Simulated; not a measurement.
A series of runs on ZnSe (Stilleite).

```cif
data_structure
_symmetry_space_group_name_H-M 'P 1'
_symmetry_Int_Tables_number 1
_cell_length_a 4.0076
_cell_length_b 4.0076
_cell_length_c 4.0076
_cell_angle_alpha 60.000
_cell_angle_beta 60.000
_cell_angle_gamma 60.000
_cell_volume 45.51
loop_
_atom_site_label
_atom_site_type_symbol
_atom_site_fract_x
_atom_site_fract_y
_atom_site_fract_z
_atom_site_occupancy
Zn1 Zn 0.00000 0.00000 0.00000 1
Se2 Se 0.25000 0.25000 0.25000 1
```

The cell and positions come from the Crystallography Open Database and are kept as given unless a step says otherwise.

Gaps on one mesh (6×6×6 mesh, 189 empty bands, screening to 150 eV, PAW set soft_1 files) as the start is changed. Program: an electronic-structure code.

| run | U (eV) | start gap (eV) | G0W0 gap (eV) |
| --- | --- | --- | --- |
| PBE | 0 | 1.283 | 2.381 |
| PBE+U(Zn-d,3) | 3 | 1.351 | 2.423 |
| PBE+U(Zn-d,5) | 5 | 1.386 | 2.452 |

Fit the last column against U by a straight line and predict the withheld run, PBE+U(Zn-d,2) (U = 2). How good is the prediction?

Least squares: the means are x = 2.667 and y = 2.419 eV; Σ(x − x̄)(y − ȳ) = 0.1813 and Σ(x − x̄)² = 12.67, so the slope is 0.01431.

G0W0: 2.380 +0.01431 x eV, with an r.m.s. residual of 0.000 eV. It predicts 2.409 eV; the run gave 2.409 eV, a miss of +0.000 eV, 0 % of the range of the series. The prediction is good.

The slopes are 0.021 (start) and 0.014 (G0W0) eV per unit.

Limits: not at the basis limit; no spin-orbit coupling.

Measured cost of this study's runs, whether or not they are used above (G0W0, ZnSe, 2 atoms, k-mesh 6×6×6, cutoff 420 eV, 189 empty bands, screening cutoff 150 eV, contour deformation), all on 1 × NVIDIA H100 80GB HBM3 (shared by up to 6 runs) with 3 threads of AMD EPYC 7R13 (Zen 3), shared host:

| level | runs | wall time |
| --- | --- | --- |
| PBE | 1 | 26 s |
| PBE+U | 3 | 17 to 27 s each |

[Paths, hosts, dates, memory and timing lines, banners, echoed tables and standing remarks are left out of the program output.]

[Logs are printed without paths, hosts, clocks, repeated set-up lines and the standing remarks that a program may print on its own settings, such as how far it seeks lower states.]

[Runs of the session that timed out or met a known fault of the program may be left out.]

[Cells called generated may have been cut or substituted from an entry of the Crystallography Open Database or the Materials Project.]

[Hosts, paths, dates, database ids (printed as entryN), source tags and the programs' standing remarks are cut or masked in the printed files.]
